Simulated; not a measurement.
# GaP (F-43m): the host for defect calculations, part 2 of 2

Before any defect goes in: GaP (F-43m) at rest, and how it screens a charge.

Plane-wave PAW DFT, r2SCAN; relaxation of the host's cell and atoms; PAW set soft_1 (the session's first sound run).

So far, mean electronic dielectric tensor: step 3 (dielectric tensors of the host) 10.7.

**5. Defect free supercell at the zone centre**

Level of this step: plane-wave PAW DFT, r2SCAN; single point of the defect-free host, a test of the k-point sampling; PAW set soft_1.

The supercell is run at the zone centre, to see how far that sampling misses the dense mesh.

System of this step: GaP (F-43m). The cell holds 54 atoms: 27 Ga and 27 P. Its edges and angles: a = 11.565 Å, b = 11.565 Å, c = 11.565 Å, α = 60.0°, β = 60.0°, γ = 60.0°.

pristine.sampling_gamma/input.yaml

```yaml
crystal:
  lattice:
    - [0.0, 8.1774375, 8.1774375]
    - [8.1774375, 0.0, 8.1774375]
    - [8.1774375, 8.1774375, 0.0]
  atoms:
    - { symbol: Ga, position: [0.0, 0.0, 0.0] }
    - { symbol: P, position: [0.25, 0.25, 0.25] }
    - { symbol: Ga, position: [0.0, 0.0, 0.3333333333] }
    - { symbol: P, position: [0.25, 0.25, 0.5833333333] }
    - { symbol: Ga, position: [0.0, 0.0, 0.6666666667] }
    - { symbol: P, position: [0.25, 0.25, 0.9166666667] }
    - { symbol: Ga, position: [0.0, 0.3333333333, 0.0] }
    - { symbol: P, position: [0.25, 0.5833333333, 0.25] }
    - { symbol: Ga, position: [0.0, 0.3333333333, 0.3333333333] }
    - { symbol: P, position: [0.25, 0.5833333333, 0.5833333333] }
    - { symbol: Ga, position: [0.0, 0.3333333333, 0.6666666667] }
    - { symbol: P, position: [0.25, 0.5833333333, 0.9166666667] }
    - { symbol: Ga, position: [0.0, 0.6666666667, 0.0] }
    - { symbol: P, position: [0.25, 0.9166666667, 0.25] }
    - { symbol: Ga, position: [0.0, 0.6666666667, 0.3333333333] }
    - { symbol: P, position: [0.25, 0.9166666667, 0.5833333333] }
    - { symbol: Ga, position: [0.0, 0.6666666667, 0.6666666667] }
    - { symbol: P, position: [0.25, 0.9166666667, 0.9166666667] }
    - { symbol: Ga, position: [0.3333333333, 0.0, 0.0] }
    - { symbol: P, position: [0.5833333333, 0.25, 0.25] }
    - { symbol: Ga, position: [0.3333333333, 0.0, 0.3333333333] }
    - { symbol: P, position: [0.5833333333, 0.25, 0.5833333333] }
    - { symbol: Ga, position: [0.3333333333, 0.0, 0.6666666667] }
    - { symbol: P, position: [0.5833333333, 0.25, 0.9166666667] }
    - { symbol: Ga, position: [0.3333333333, 0.3333333333, 0.0] }
    - { symbol: P, position: [0.5833333333, 0.5833333333, 0.25] }
    - { symbol: Ga, position: [0.3333333333, 0.3333333333, 0.3333333333] }
    - { symbol: P, position: [0.5833333333, 0.5833333333, 0.5833333333] }
    - { symbol: Ga, position: [0.3333333333, 0.3333333333, 0.6666666667] }
    - { symbol: P, position: [0.5833333333, 0.5833333333, 0.9166666667] }
    - { symbol: Ga, position: [0.3333333333, 0.6666666667, 0.0] }
    - { symbol: P, position: [0.5833333333, 0.9166666667, 0.25] }
    - { symbol: Ga, position: [0.3333333333, 0.6666666667, 0.3333333333] }
    - { symbol: P, position: [0.5833333333, 0.9166666667, 0.5833333333] }
    - { symbol: Ga, position: [0.3333333333, 0.6666666667, 0.6666666667] }
    - { symbol: P, position: [0.5833333333, 0.9166666667, 0.9166666667] }
    - { symbol: Ga, position: [0.6666666667, 0.0, 0.0] }
    - { symbol: P, position: [0.9166666667, 0.25, 0.25] }
    - { symbol: Ga, position: [0.6666666667, 0.0, 0.3333333333] }
    - { symbol: P, position: [0.9166666667, 0.25, 0.5833333333] }
    - { symbol: Ga, position: [0.6666666667, 0.0, 0.6666666667] }
    - { symbol: P, position: [0.9166666667, 0.25, 0.9166666667] }
    - { symbol: Ga, position: [0.6666666667, 0.3333333333, 0.0] }
    - { symbol: P, position: [0.9166666667, 0.5833333333, 0.25] }
    - { symbol: Ga, position: [0.6666666667, 0.3333333333, 0.3333333333] }
    - { symbol: P, position: [0.9166666667, 0.5833333333, 0.5833333333] }
    - { symbol: Ga, position: [0.6666666667, 0.3333333333, 0.6666666667] }
    - { symbol: P, position: [0.9166666667, 0.5833333333, 0.9166666667] }
    - { symbol: Ga, position: [0.6666666667, 0.6666666667, 0.0] }
    - { symbol: P, position: [0.9166666667, 0.9166666667, 0.25] }
    - { symbol: Ga, position: [0.6666666667, 0.6666666667, 0.3333333333] }
    - { symbol: P, position: [0.9166666667, 0.9166666667, 0.5833333333] }
    - { symbol: Ga, position: [0.6666666667, 0.6666666667, 0.6666666667] }
    - { symbol: P, position: [0.9166666667, 0.9166666667, 0.9166666667] }
basis:
  ecutwfc: 500
  xc_grid: 2
hamiltonian:
  xc: r2scan
  pseudopotentials: { kind: paw, paw: { folder: soft_1 } }
kpoints:
  mp_grid: { grid: [1, 1, 1] }
scf:
  occupations: { method: fermi_dirac, width: 0.01 }
  max_iter: 100
  lower_state_search: "off"
checkpoint:
  write: "../pristine.sampling_gamma.run"
  compress: false
  write_wavefunctions: false
  write_every: 100000
```

The run is started by

```
dft run input.yaml --threads 32 --pin off --max-ram 84787MiB --backend cuda --events-out ev --progress --plain --runs-dir out --max-vram 78GiB
```

Numbers of over 12 decimals in the logs are rounded to 6 here.

Output:

```text
[...]
GPU FFT provider: cuFFT
GPU libraries: cuBLAS 13.8.1, cuFFT 12.4.0, cuSOLVER 12.3.2
[...]
Crystal: 54 atoms, lattice volume = 1093.658 Å³
Basis set: ecut = 500 eV, 27725 PW (Γ), exchange–correlation on 180×180×180 points (8 copies of the dense FFT grid, shifted against one another)
Bands: 297, of which v1, the nominal top of the filled ones, is band 243 counted from 1 (242 counted from 0)
Symmetry: 648 space group operations
[...]
k-points: 1
[...]
GPU buffer pool allocated for 729000 grid points (all kernels)
[...]
SCF iter   1: F=-122846.695817 eV  HF=-122850.954156 eV  |Δ(HF+E_count)|=         —  Δρ=5.49e-2  dr2=2.37e1  dr2_τ=5.97e-1  Hψ=1145
[...]
SCF iter   3: F=-122850.164891 eV  HF=-122850.164910 eV  |Δ(HF+E_count)|=   4.66e-1  Δρ=3.63e-3  dr2=2.19e-1  dr2_τ=3.50e-3  Hψ=370
automatic band count: iteration 3 solves 281 bands in place of 297: the levels show a gap, and the empty bands left out lie too high to hold charge; the band table lists the bands solved (type scf.n_extra_bands for more)
SCF iter   4: F=-122850.183958 eV  HF=-122850.188562 eV  |Δ(HF+E_count)|=   2.37e-2  Δρ=1.80e-3  dr2=1.71e-2  dr2_τ=2.61e-4  Hψ=535
[...]
SCF iter   9: F=-122850.189170 eV  HF=-122850.189170 eV  |Δ(HF+E_count)|=   2.06e-7  Δρ=1.17e-6  dr2=2.51e-8  dr2_τ=2.36e-10  Hψ=753
SCF 1 converged in 9 iterations: F = -122850.189170 eV  dr2 = 2.51e-8
[...]
SCF converged after 9 iterations
Free energy (F): -122850.189170 eV
[...]
Internal energy: -122850.189170 eV  (E = F + TS)
E sigma→0 (E₀):  -122850.189170 eV
Fermi energy:    7.954454 eV
[...]
```

Wall time 2 s (1 × NVIDIA GB200 with 32 threads of Arm Neoverse V2, shared host); peak memory 1.2 GiB.

**6. Defect free supercell at the quarter point**

The supercell is run at one point off the zone centre, to see how far that sampling misses the dense mesh.

pristine.sampling_quarter/input.yaml, as its differences from pristine.sampling_gamma/input.yaml of step 5:

```diff
@@ -67,3 +67,3 @@
 kpoints:
-  mp_grid: { grid: [1, 1, 1] }
+  mp_grid: { grid: [1, 1, 1], shift: [0.25, 0.25, 0.25] }
 scf:
@@ -73,3 +73,3 @@
 checkpoint:
-  write: "../pristine.sampling_gamma.run"
+  write: "../pristine.sampling_quarter.run"
   compress: false
```

Output:

```text
[...]
GPU FFT provider: cuFFT
GPU libraries: cuBLAS 13.8.1, cuFFT 12.4.0, cuSOLVER 12.3.2
[...]
Crystal: 54 atoms, lattice volume = 1093.658 Å³
Basis set: ecut = 500 eV, 27725 PW (Γ), exchange–correlation on 180×180×180 points (8 copies of the dense FFT grid, shifted against one another)
Bands: 297, of which v1, the nominal top of the filled ones, is band 243 counted from 1 (242 counted from 0)
Symmetry: 162 space group operations
k-points: 1
[...]
GPU buffer pool allocated for 729000 grid points (all kernels)
[...]
SCF iter   1: F=-122854.427003 eV  HF=-122857.483198 eV  |Δ(HF+E_count)|=         —  Δρ=5.22e-2  dr2=2.05e1  dr2_τ=5.16e-1  Hψ=1156
[...]
SCF iter   9: F=-122857.216440 eV  HF=-122857.216440 eV  |Δ(HF+E_count)|=   1.77e-7  Δρ=8.58e-7  dr2=1.29e-8  dr2_τ=1.05e-10  Hψ=910
SCF 1 converged in 9 iterations: F = -122857.216440 eV  dr2 = 1.29e-8
[...]
SCF converged after 9 iterations
Free energy (F): -122857.216440 eV
[...]
Internal energy: -122857.216440 eV  (E = F + TS)
E sigma→0 (E₀):  -122857.216440 eV
Fermi energy:    7.909686 eV
[...]
```

Elapsed: 1.8 s, on 1 × NVIDIA GB200 with 32 threads; peak memory 1.5 GiB; 3.3 s of CPU time.

**7. Outcome**

| Quantity | Value |
| --- | --- |
| primitive cell vectors, lengths | 3.855, 3.855, 3.855 Å |
| electronic dielectric constant | 10.68 |
| static dielectric constant | 12.72 |
| gap on the k-mesh of the response run (PBEsol) | 1.52 eV |
| energy an atom at the zone centre alone less that on the dense mesh | 0.242 eV |
| energy an atom at one point at (¼, ¼, ¼) less that on the dense mesh | 0.112 eV |

In words: The k-mesh can miss the band edges, so this gap is an upper bound at this level. All at zero temperature.

[Logs are printed without paths, hosts, clocks, repeated set-up lines and the standing remarks that a program may print on its own settings, such as how far it seeks lower states.]

[Hosts, paths, dates, database ids (printed as entryN), source tags and the programs' standing remarks are cut or masked in the printed files.]

[Runs of the host that timed out are not shown.]

[For some hosts the program warned that the k-mesh of the response run may be too coarse for force constants and the static dielectric constant; such warnings are not always shown.]

[The program warned that the k-mesh of a response run behind this text may be too coarse: force constants, and the static dielectric constant and all else formed from them, are not shown converged.]
